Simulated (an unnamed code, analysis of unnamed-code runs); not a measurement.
## Capture and optical transitions at Sn_Ca in CaO (Fm-3m) (+1/0)

Aim: the energy curves of two charge states of Sn_Ca in CaO (Fm-3m) along the line between their structures, and what follows for transitions and capture. Model: a cell of 64 host atoms with 1 Ca taken out and 1 Sn put in, both states relaxed beforehand.

Calculated with the unnamed code; plane-wave PAW DFT, LDA; two charge states of a defect supercell on the line between their minima, with what follows for optical transitions and capture.

### Step 1. Set-up

The cell holds 64 atoms: 31 Ca, 32 O and 1 Sn. Cell: a = 9.416 Å, b = 9.416 Å, c = 9.416 Å, α = 90.0°, β = 90.0°, γ = 90.0°. It derives from CaO (space group Fm-3m). Nearest the centre at fractional (0.500, 0.500, 0.500): Sn57 at 0.00 Å, O63 at 2.46 Å, O46 at 2.46 Å, O53 at 2.46 Å, O61 at 2.46 Å, O62 at 2.46 Å, O31 at 2.46 Å, Ca58 at 3.34 Å.

The host's dielectric constants go in as inputs: 3.86 for the electrons alone, 15.75 with the ions, from a response run on this crystal (DFPT, PBEsol) at that run's own cell.

The cell's shortest repeat is 9.4 Å.

Found beforehand by place-levels on the two relaxed states: the level (+1/0) lies 1.91 eV above the valence top of a gap of 3.45 eV (LDA). Its points were sampled on a finer mesh than the zone-centre runs below, since the zone centre alone misses the host's energy in this cell.

### Step 2. Charge 0 at its own minimum

This point is the zero of the line: the relaxed structure of the state that holds the electron.

cc1.q0.l0/input.yaml

```yaml
crystal:
  lattice:
    - [9.41582367, 0.0, 0.0]
    - [0.0, 9.41582367, 0.0]
    - [0.0, 0.0, 9.41582367]
  atoms:
    - { symbol: Ca, position: [-8.284279e-05, -0.00016278763, -0.00016560792] }
    - { symbol: Ca, position: [-7.881718e-05, 0.24984212889, 0.24984536001] }
    - { symbol: Ca, position: [0.24992140604, -0.00014640568, 0.24985768242] }
    - { symbol: Ca, position: [0.24991688898, 0.24985782468, -0.0001638437] }
    - { symbol: O, position: [-8.422128e-05, -0.00015452834, 0.24929959356] }
    - { symbol: O, position: [-8.071509e-05, 0.2492889735, -0.00013898822] }
    - { symbol: O, position: [0.24936425882, -0.00016158581, -0.00015263338] }
    - { symbol: O, position: [0.25061458437, 0.25052176089, 0.25052972729] }
    - { symbol: Ca, position: [-7.50286e-05, -0.00016609256, 0.49985801468] }
    - { symbol: Ca, position: [-9.446384e-05, 0.24986579797, 0.74984925949] }
    - { symbol: Ca, position: [0.24993411344, -0.000167866, 0.74983315] }
    - { symbol: Ca, position: [0.24904176397, 0.24906882183, 0.49986800575] }
    - { symbol: O, position: [-6.919958e-05, -0.00014126029, 0.75039846966] }
    - { symbol: O, position: [-0.00011572796, 0.2482608024, 0.49985032591] }
    - { symbol: O, position: [0.24829952332, -0.0001117087, 0.49983475928] }
    - { symbol: O, position: [0.25061882309, 0.25051452327, 0.74916296673] }
    - { symbol: Ca, position: [-7.508897e-05, 0.49985953058, -0.00015665648] }
    - { symbol: Ca, position: [-7.340181e-05, 0.74985564759, 0.24985966602] }
    - { symbol: Ca, position: [0.24905441336, 0.49983669943, 0.24909377945] }
    - { symbol: Ca, position: [0.24995044779, 0.74981123869, -0.00015090191] }
    - { symbol: O, position: [-0.00012407078, 0.49985281666, 0.2482513932] }
    - { symbol: O, position: [-7.407716e-05, 0.7503990463, -0.00017098265] }
    - { symbol: O, position: [0.2483032733, 0.49982289665, -0.00011019733] }
    - { symbol: O, position: [0.2506254486, 0.74913524613, 0.25053290598] }
    - { symbol: Ca, position: [-0.00016987591, 0.49986900085, 0.49985375838] }
    - { symbol: Ca, position: [-8.715797e-05, 0.74982503651, 0.74983695378] }
    - { symbol: Ca, position: [0.24914245136, 0.49983345709, 0.75062273947] }
    - { symbol: Ca, position: [0.24916701964, 0.75061359434, 0.49984751328] }
    - { symbol: O, position: [-9.600206e-05, 0.49982044763, 0.75146949693] }
    - { symbol: O, position: [-0.00010569763, 0.75146761421, 0.4998547107] }
    - { symbol: O, position: [0.23852446757, 0.49978559015, 0.49982051685] }
    - { symbol: O, position: [0.25061962357, 0.74913295848, 0.74913311367] }
    - { symbol: Ca, position: [0.49990858394, -0.00017797994, -0.00015573663] }
    - { symbol: Ca, position: [0.4999101429, 0.24899943609, 0.24902402681] }
    - { symbol: Ca, position: [0.74990047762, -0.0001370206, 0.24986276365] }
    - { symbol: Ca, position: [0.74991228755, 0.24985837219, -0.00013608018] }
    - { symbol: O, position: [0.49992350918, -0.00011598845, 0.24826355166] }
    - { symbol: O, position: [0.49991213287, 0.2482377766, -8.281402e-05] }
    - { symbol: O, position: [0.750473421, -0.00013958159, -0.00013858391] }
    - { symbol: O, position: [0.74923821872, 0.25053793679, 0.25055190864] }
    - { symbol: Ca, position: [0.49990379372, -4.178568e-05, 0.49987481176] }
    - { symbol: Ca, position: [0.49992218165, 0.24908434805, 0.75073476927] }
    - { symbol: Ca, position: [0.74988620737, -0.00017353738, 0.7498536609] }
    - { symbol: Ca, position: [0.7507764276, 0.24901972863, 0.49987115324] }
    - { symbol: O, position: [0.49991030126, -0.00010782313, 0.75148174727] }
    - { symbol: O, position: [0.49992522867, 0.23891065045, 0.49985380445] }
    - { symbol: O, position: [0.75151971192, -8.749823e-05, 0.49987412849] }
    - { symbol: O, position: [0.74922754015, 0.25052740087, 0.74919132717] }
    - { symbol: Ca, position: [0.49990689251, 0.49984175883, -2.387664e-05] }
    - { symbol: Ca, position: [0.49991475757, 0.75069845073, 0.24912038811] }
    - { symbol: Ca, position: [0.75075369288, 0.49984859777, 0.24903452986] }
    - { symbol: Ca, position: [0.74989046803, 0.74983633653, -0.00012934074] }
    - { symbol: O, position: [0.49994281192, 0.49982757175, 0.23889564203] }
    - { symbol: O, position: [0.49991884208, 0.75145787711, -0.00012078226] }
    - { symbol: O, position: [0.75153085853, 0.49984135336, -0.00010677997] }
    - { symbol: O, position: [0.74924031919, 0.74915778034, 0.25053250265] }
    - { symbol: Sn, position: [0.49997303033, 0.49970264572, 0.49979584371] }
    - { symbol: Ca, position: [0.49991401165, 0.75058963322, 0.75061125004] }
    - { symbol: Ca, position: [0.75067007039, 0.49985287784, 0.75071322796] }
    - { symbol: Ca, position: [0.7506747514, 0.75070503412, 0.49984775927] }
    - { symbol: O, position: [0.49991908083, 0.49979992987, 0.76130404434] }
    - { symbol: O, position: [0.49994722795, 0.7613143477, 0.4998490334] }
    - { symbol: O, position: [0.76092162684, 0.49983522604, 0.49987209022] }
    - { symbol: O, position: [0.7492328453, 0.74915479149, 0.74917011078] }
  host:
    repeats: [2, 2, 2]
    atoms:
      - { symbol: Ca, position: [0.0, 0.0, 0.0] }
      - { symbol: Ca, position: [0.0, 0.5, 0.5] }
      # ... 6 more atoms of the perfect host
basis:
  ecutwfc: 420
  xc_grid: 2
hamiltonian:
  xc: lda
kpoints:
  mp_grid: { grid: [1, 1, 1] }
scf:
  occupations: { method: fermi_dirac, width: 0.01 }
  max_iter: 100
output:
  forces: true
  charged_corrections:
    epsilon: 3.86
    static_epsilon: 15.75
    defect_position: [0.5, 0.5, 0.5]
  eigenvalues: true
checkpoint:
  read: "../q0.relax_smeared.run"
  write: "../cc1.q0.l0.run"
  compress: false
  write_wavefunctions: false
  write_every: 100000
```

Command:

```
> dft run input.yaml --threads 8 --pin off --max-ram 14131MiB --backend cpu --events-out ev --progress --plain --runs-dir out
```

Numbers of over 12 decimals in the logs are rounded to 6 here.

Log:

```text
[... repeated set-up lines and file paths are left out, and long positions are rounded to six places ...]
Engine: dft, aarch64-unknown-linux-gnu
Pseudopotentials: kind: paw
Pseudopotential: Ca, paw, valence charge 10, recommended cutoff 420 eV (normal), Ca.paw
Pseudopotential: O, paw, valence charge 6, recommended cutoff 420 eV (normal), O.paw
Pseudopotential: Sn, paw, valence charge 14, recommended cutoff 420 eV (normal), Sn.paw
Functional definition: SPW92
  exchange = slater_x
  correlation = pw_c
Crystal: 64 atoms, lattice volume = 834.786 Å³
Basis set: ecut = 420 eV, 16279 PW (Γ), exchange–correlation on 128×128×128 points (8 copies of the dense FFT grid, shifted against one another)
Bands: 322, of which v1, the nominal top of the filled ones, is band 258 counted from 1 (257 counted from 0)
Symmetry: 1 space group operations
Space group: P1 (ITA 1), of the structure as read, at distance tolerance 9.4e-5 Å
k-points: 1
Non-local potential: Ca, projectors of the file, l = 0: 3, l = 1: 2, l = 2: 2
Non-local potential: O, projectors of the file, l = 0: 2, l = 1: 2, l = 2: 1
Non-local potential: Sn, projectors of the file, l = 0: 2, l = 1: 2, l = 2: 2, l = 3: 2
PAW form: soft (Blöchl's): semilocal exchange-correlation on the pseudo side does not see the compensation charge
PAW frozen core: Ca, regenerated for the run's functional, and the local potential with it (the file was generated under x = pbe(κ = 0.804, μ = 0.219515), c = pbe(β = 0.066725))
PAW frozen core: O, regenerated for the run's functional, and the local potential with it (the file was generated under x = pbe(κ = 0.804, μ = 0.219515), c = pbe(β = 0.066725))
PAW frozen core: Sn, regenerated for the run's functional, and the local potential with it (the file was generated under x = pbe(κ = 0.804, μ = 0.219515), c = pbe(β = 0.066725))
PAW one-centre angular grid: Ca, 110 points (default); XC on 64 Gauss nodes
PAW one-centre angular grid: O, 110 points (default); XC on 64 Gauss nodes
PAW one-centre angular grid: Sn, 590 points (default); XC on 64 Gauss nodes
Initial density: read from a saved state, or passed on in memory by an earlier SCF of this step, an earlier step, the calling program or the single point that the run made first
Initial wavefunctions: those read from a saved state, or passed on in memory by an earlier step or the calling program
Functional: x = slater, c = lda
SCF iter   1: F=—  HF=-78712.241094 eV  |F-HF|=—  |Δ(HF+E_count)|=         —  Δρ=8.11e-9  dr2=4.06e-13  ethr=1.00e-12  ⟨swp⟩=3.0  Hψ=795  notcnv=0
preconditioner: auto → Resta (q_TF=auto, 2.518 Å⁻¹)  ε∞=3.6  [insulator: Δε(μ)=2.194 eV  Ē_g=16.999 eV  σ=0.010 eV  W_gap=1.00  n_scr=250 (ndim 8)  ℏωp=27.4 eV  f_vac=0.000  D(μ)=0.00/eV (n_scr^D=0)  ε∞_Penn≈3.6]
iter 2 did not close the SCF: its close was put off for the readings that it lacked (scf_convergence_deferred on its scf_iter line)
SCF iter   2: F=-78712.241094 eV  HF=-78712.241094 eV  |F-HF|=1.46e-11  |Δ(HF+E_count)|=    0.00e0  Δρ=4.65e-9  dr2=1.50e-13  ethr=1.00e-12  ⟨swp⟩=1.0  Hψ=326  notcnv=0
iter 3 did not close the SCF: its close was put off for the readings that it lacked (scf_convergence_deferred on its scf_iter line)
SCF iter   3: F=-78712.241094 eV  HF=-78712.241094 eV  |F-HF|=0.00e0  |Δ(HF+E_count)|=    0.00e0  Δρ=6.51e-9  dr2=2.57e-13  ethr=1.00e-12  ⟨swp⟩=1.0  Hψ=597  notcnv=0
iter 4 did not close the SCF: its close was put off for the readings that it lacked (scf_convergence_deferred on its scf_iter line)
SCF iter   4: F=-78712.241094 eV  HF=-78712.241094 eV  |F-HF|=2.91e-11  |Δ(HF+E_count)|=    0.00e0  Δρ=4.65e-9  dr2=1.31e-13  ethr=1.00e-12  ⟨swp⟩=1.0  Hψ=597  notcnv=0
iter 5 did not close the SCF: its close was put off for the readings that it lacked (scf_convergence_deferred on its scf_iter line)
SCF iter   5: F=-78712.241094 eV  HF=-78712.241094 eV  |F-HF|=0.00e0  |Δ(HF+E_count)|=    0.00e0  Δρ=2.93e-9  dr2=5.43e-14  ethr=1.00e-12  ⟨swp⟩=1.0  Hψ=597  notcnv=0
SCF iter   6: F=-78712.241094 eV  HF=-78712.241094 eV  |F-HF|=2.91e-11  |Δ(HF+E_count)|=  1.46e-11  Δρ=1.89e-9  dr2=2.27e-14  ethr=1.00e-12  ⟨swp⟩=1.0  Hψ=597  notcnv=0
SCF 1 converged in 6 iterations: F = -78712.241094 eV  dr2 = 2.27e-14
  greatest PAW one-centre occupation: 0.996 electrons in one spin orbital (limit 2), on the Ca atom at site 24 (counted from 0), in its partial waves of l = 0
SCF converged after 6 iterations
Free energy (F): -78712.241094 eV
Harris-Foulkes:  -78712.241094 eV  (|F-HF|=2.91e-11)
Internal energy: -78712.241094 eV  (E = F + TS)
E sigma→0 (E₀):  -78712.241094 eV
Fermi energy:    10.525064 eV
--- Per-component energies (eV) ---
  E_band       = -2851.277472
  E_kinetic    = 14506.384963
  E_local      = -27593.133429  (includes V_loc(G=0)·N_el)
  E_nonlocal   = 3649.617140
  E_hartree    = 9308.789479
  E_xc         = -6974.192733
  E_vxc        = -8461.337084  (∫ρ·V_xc dr)
  E_paw        = -34005.117532  (= ΣΔE_a)
  E_vpaw       = -3570.467787  (= ΣTr[D̂ρ^β])
  E_aug_tail   = 0.079770  (compensation charges beyond the density's cutoff)
  E_ewald      = -37616.973276
  E_core_change = 12.304525  (= ΣΔE_core)
  E_smearing   = -0.000000  (= −TS)
  E_closure    = 0.000000  (closes the sum)
  Σ components = -78712.241094   (vs F -78712.241094, Δ=0.00e0)
--- Forces (eV/Å), atoms counted from 1 ---
  atom   1  Ca     0.00039092     0.00010046     0.00011745
  atom   2  Ca    -0.00016375     0.00059253     0.00046635
  [... 28 atoms left out ...]
  atom  31  O      0.00499020     0.00204253     0.00081960
  [... 14 atoms left out ...]
  atom  46  O     -0.00002516     0.00206825     0.00008288
  [... 6 atoms left out ...]
  atom  53  O     -0.00091792    -0.00008071     0.00202262
  [... 3 atoms left out ...]
  atom  57  Sn     0.00058816     0.00178120    -0.00073712
  atom  58  Ca     0.00012526     0.00132083     0.00060259
  atom  59  Ca     0.00090494    -0.00048400    -0.00023337
  atom  60  Ca    -0.00017372    -0.00078128     0.00064012
  atom  61  O      0.00053889     0.00092481    -0.00545814
  atom  62  O     -0.00072621    -0.00516925    -0.00029569
  atom  63  O     -0.00188587     0.00028675    -0.00101056
  [... 1 atom left out ...]
  max |Σ_I F_I| component: 1.24e-8 eV/Å
--- Band table (eV) ---
  k-point 0: bands = ["-28.8215", "-28.7565", "-28.7564", "-28.7564", [... 314 left out ...] "16.0804", "16.0859", "16.0859", "16.0958"]
```

Run time: 4.6 s. Hardware: 8 threads of Arm Neoverse V1, shared host; peak memory 1 GiB; 31 s of CPU time.

### Step 3. The two energy curves

The two minima differ in many coordinates; the straight line between them reduces these to one, along which both energy curves can be drawn. Points beyond both ends test how harmonic the wells are.

Structures on the straight line R(λ) = R₀ + λ (R₁ − R₀), with the centre of mass held: λ = 0 is the minimum of charge 0, λ = 1 that of charge +1. Each run starts from a saved state.

One of them, charge +1, moment 1, at λ = -0.4:

cc1.qp1_M1.lm0.4/input.yaml differs from cc1.q0.l0/input.yaml in the positions (at λ = -0.4) and in:

```yaml
total_charge: 1
magnetization:
  spin_polarized: true
  initial_magnetization: 1
  spin_locking: { lock_magnetization: hard }
output:
  forces: true
  charged_corrections:
    epsilon: 3.86
    static_epsilon: 15.75
    defect_position: [0.5, 0.5, 0.5]
checkpoint:
  read: "../qp1_M1.relax_smeared.run"
  write: "../cc1.qp1_M1.lm0.4.run"
  compress: false
  write_wavefunctions: false
  write_every: 100000
```

Log:

```text
[...]
Warning: checkpoint.read: the run can stay near the saved state's solution: 64 site(s) moved relative to the saved geometry (max |Δs| = 2.371e-2 fractional); [...]
[...]
Crystal: 64 atoms, lattice volume = 834.786 Å³
Basis set: ecut = 420 eV, 16279 PW (Γ), exchange–correlation on 128×128×128 points (8 copies of the dense FFT grid, shifted against one another)
[...]
E_corr1          = +0.562058  (monopole, q²α_M/2εL)
  F Makov-Payne    = n/a  (the rows are of the electrons' constant alone; dft place-levels tells what screens the charge)
  no potential alignment in this run, which stands beside a crystal: run the host's input off dft write-host-input, and read the two finished runs by dft place-levels (neither reads a slab, a wire or a sheet, whose cell leaves a vacuum)
--- Band table (eV) ---
[...]
[key lines of the parts left out:]
SCF converged after 14 iterations
Magnetization: 1.0000 μB (258.0000 up, 257.0000 down)
Free energy (F): -78720.599930 eV
Fermi energy:    8.299803 (↑ 9.969699, ↓ 8.299016) eV
```

Wall time 14 s (8 threads); peak memory 1.6 GiB.

One of them, charge 0, at λ = -0.4:

The input cc1.q0.lm0.4/input.yaml has the atoms of cc1.qp1_M1.lm0.4/input.yaml; these sections differ:

```yaml
checkpoint:
  read: "../q0.relax_smeared.run"
  write: "../cc1.q0.lm0.4.run"
  compress: false
  write_wavefunctions: false
  write_every: 100000
```

Left out against it: total_charge and magnetization.

Log:

```text
[...]
Crystal: 64 atoms, lattice volume = 834.786 Å³
Basis set: ecut = 420 eV, 16279 PW (Γ), exchange–correlation on 128×128×128 points (8 copies of the dense FFT grid, shifted against one another)
Bands: 322, of which v1, the nominal top of the filled ones, is band 258 counted from 1 (257 counted from 0)
Symmetry: 1 space group operations
[...]
k-points: 1
[...]
atom  57  Sn     0.00450053    -0.00315478    -0.00440351
  atom  58  Ca     0.00040883     0.15795436     0.15660624
  atom  59  Ca     0.15730026    -0.00140363     0.15540196
  atom  60  Ca     0.15537245     0.15483837     0.00037270
  atom  61  O      0.00034109     0.00185860    -0.74609675
  atom  62  O     -0.00131128    -0.74700304     0.00004544
  atom  63  O     -0.73728048     0.00100151    -0.00100987
  [... 1 atom left out ...]
  max |Σ_I F_I| component: 7.82e-6 eV/Å
--- Band table (eV) ---
[...]
[key lines of the parts left out:]
SCF converged after 6 iterations
Free energy (F): -78712.088158 eV
Fermi energy:    10.243754 eV
```

Run time: 5.4 s. Hardware: 8 threads; peak memory 1 GiB.

Energies over each state's lowest point (eV):

| λ | Q (amu½ Å) | charge +1, moment 1 | charge 0 |
| --- | --- | --- | --- |
| -0.4 | -0.648 | 1.4592 * | 0.1529 |
| 0 | 0.000 | 0.7604 | 0.0000 |
| 0.5 | 0.810 | 0.1902 | 0.2238 |
| 1 | 1.620 | 0.0000 | 0.8642 |
| 1.4 | 2.269 | 0.1228 | 1.6063 * |

A star marks a point that may lie on another electronic state: levels at the Fermi energy are partly filled, the spin density has changed much against the state's minimum, or the energy drops under the curve of the other points.

The 10 points took 89 s together, 7.7 s each at the median.

On a common scale the upper curve is charge +1 with an electron at the conduction bottom, so its minimum is set 1.55 eV (gap less level) over that of charge 0.

### Step 4. Analysis of the line

Each curve is fitted by a parabola E = ½ Ω² Q² through its own minimum; ħΩ is the phonon energy of the one effective mode and S = relaxation energy / ħΩ its Huang–Rhys factor.

Starred points are left out of the fits.

ΔQ = 1.620 amu½ Å, ΔR = 0.398 Å, so the mode's mass is 16.5 amu. Point groups read at 0.1 Å tolerance: m-3m (lower state), m-3m (upper state).

| state | ħΩ (meV) | relaxation energy (eV) | S | largest miss of the parabola (meV) |
| --- | --- | --- | --- | --- |
| charge +1, moment 1 | 49.2 | 0.760 | 15.45 | 1.1 |
| charge 0 | 52.6 | 0.864 | 16.44 | 14.0 |

Move from the lower to the upper state's minimum by atom:

| atom | x (Å) | y (Å) | z (Å) | size |
| --- | --- | --- | --- | --- |
| O62 | 0.000 | -0.159 | 0.000 | 0.159 |
| O31 | 0.158 | 0.000 | 0.000 | 0.158 |
| O61 | 0.000 | 0.000 | -0.158 | 0.158 |
| O53 | 0.000 | 0.000 | 0.153 | 0.153 |
| O63 | -0.153 | 0.000 | 0.000 | 0.153 |
| O46 | 0.000 | 0.152 | 0.000 | 0.152 |
| O30 | 0.000 | -0.029 | 0.000 | 0.029 |
| O15 | 0.029 | -0.001 | 0.000 | 0.029 |
| O21 | 0.001 | 0.000 | 0.029 | 0.029 |
| O54 | 0.000 | -0.028 | 0.000 | 0.028 |
| O37 | 0.000 | -0.001 | 0.028 | 0.028 |
| O23 | 0.028 | 0.000 | 0.000 | 0.028 |

(Continued in part 2 of 3.)

[Logs are printed without paths, hosts, clocks, repeated set-up lines and the standing remarks that a program may print on its own settings, such as how far it seeks lower states.]

[Hosts, paths, dates, database ids (printed as entryN), source tags and the programs' standing remarks are cut or masked in the printed files.]

[For some hosts the program warned that the k-mesh of the response run may be too coarse for force constants and the static dielectric constant; such warnings are not shown here.]
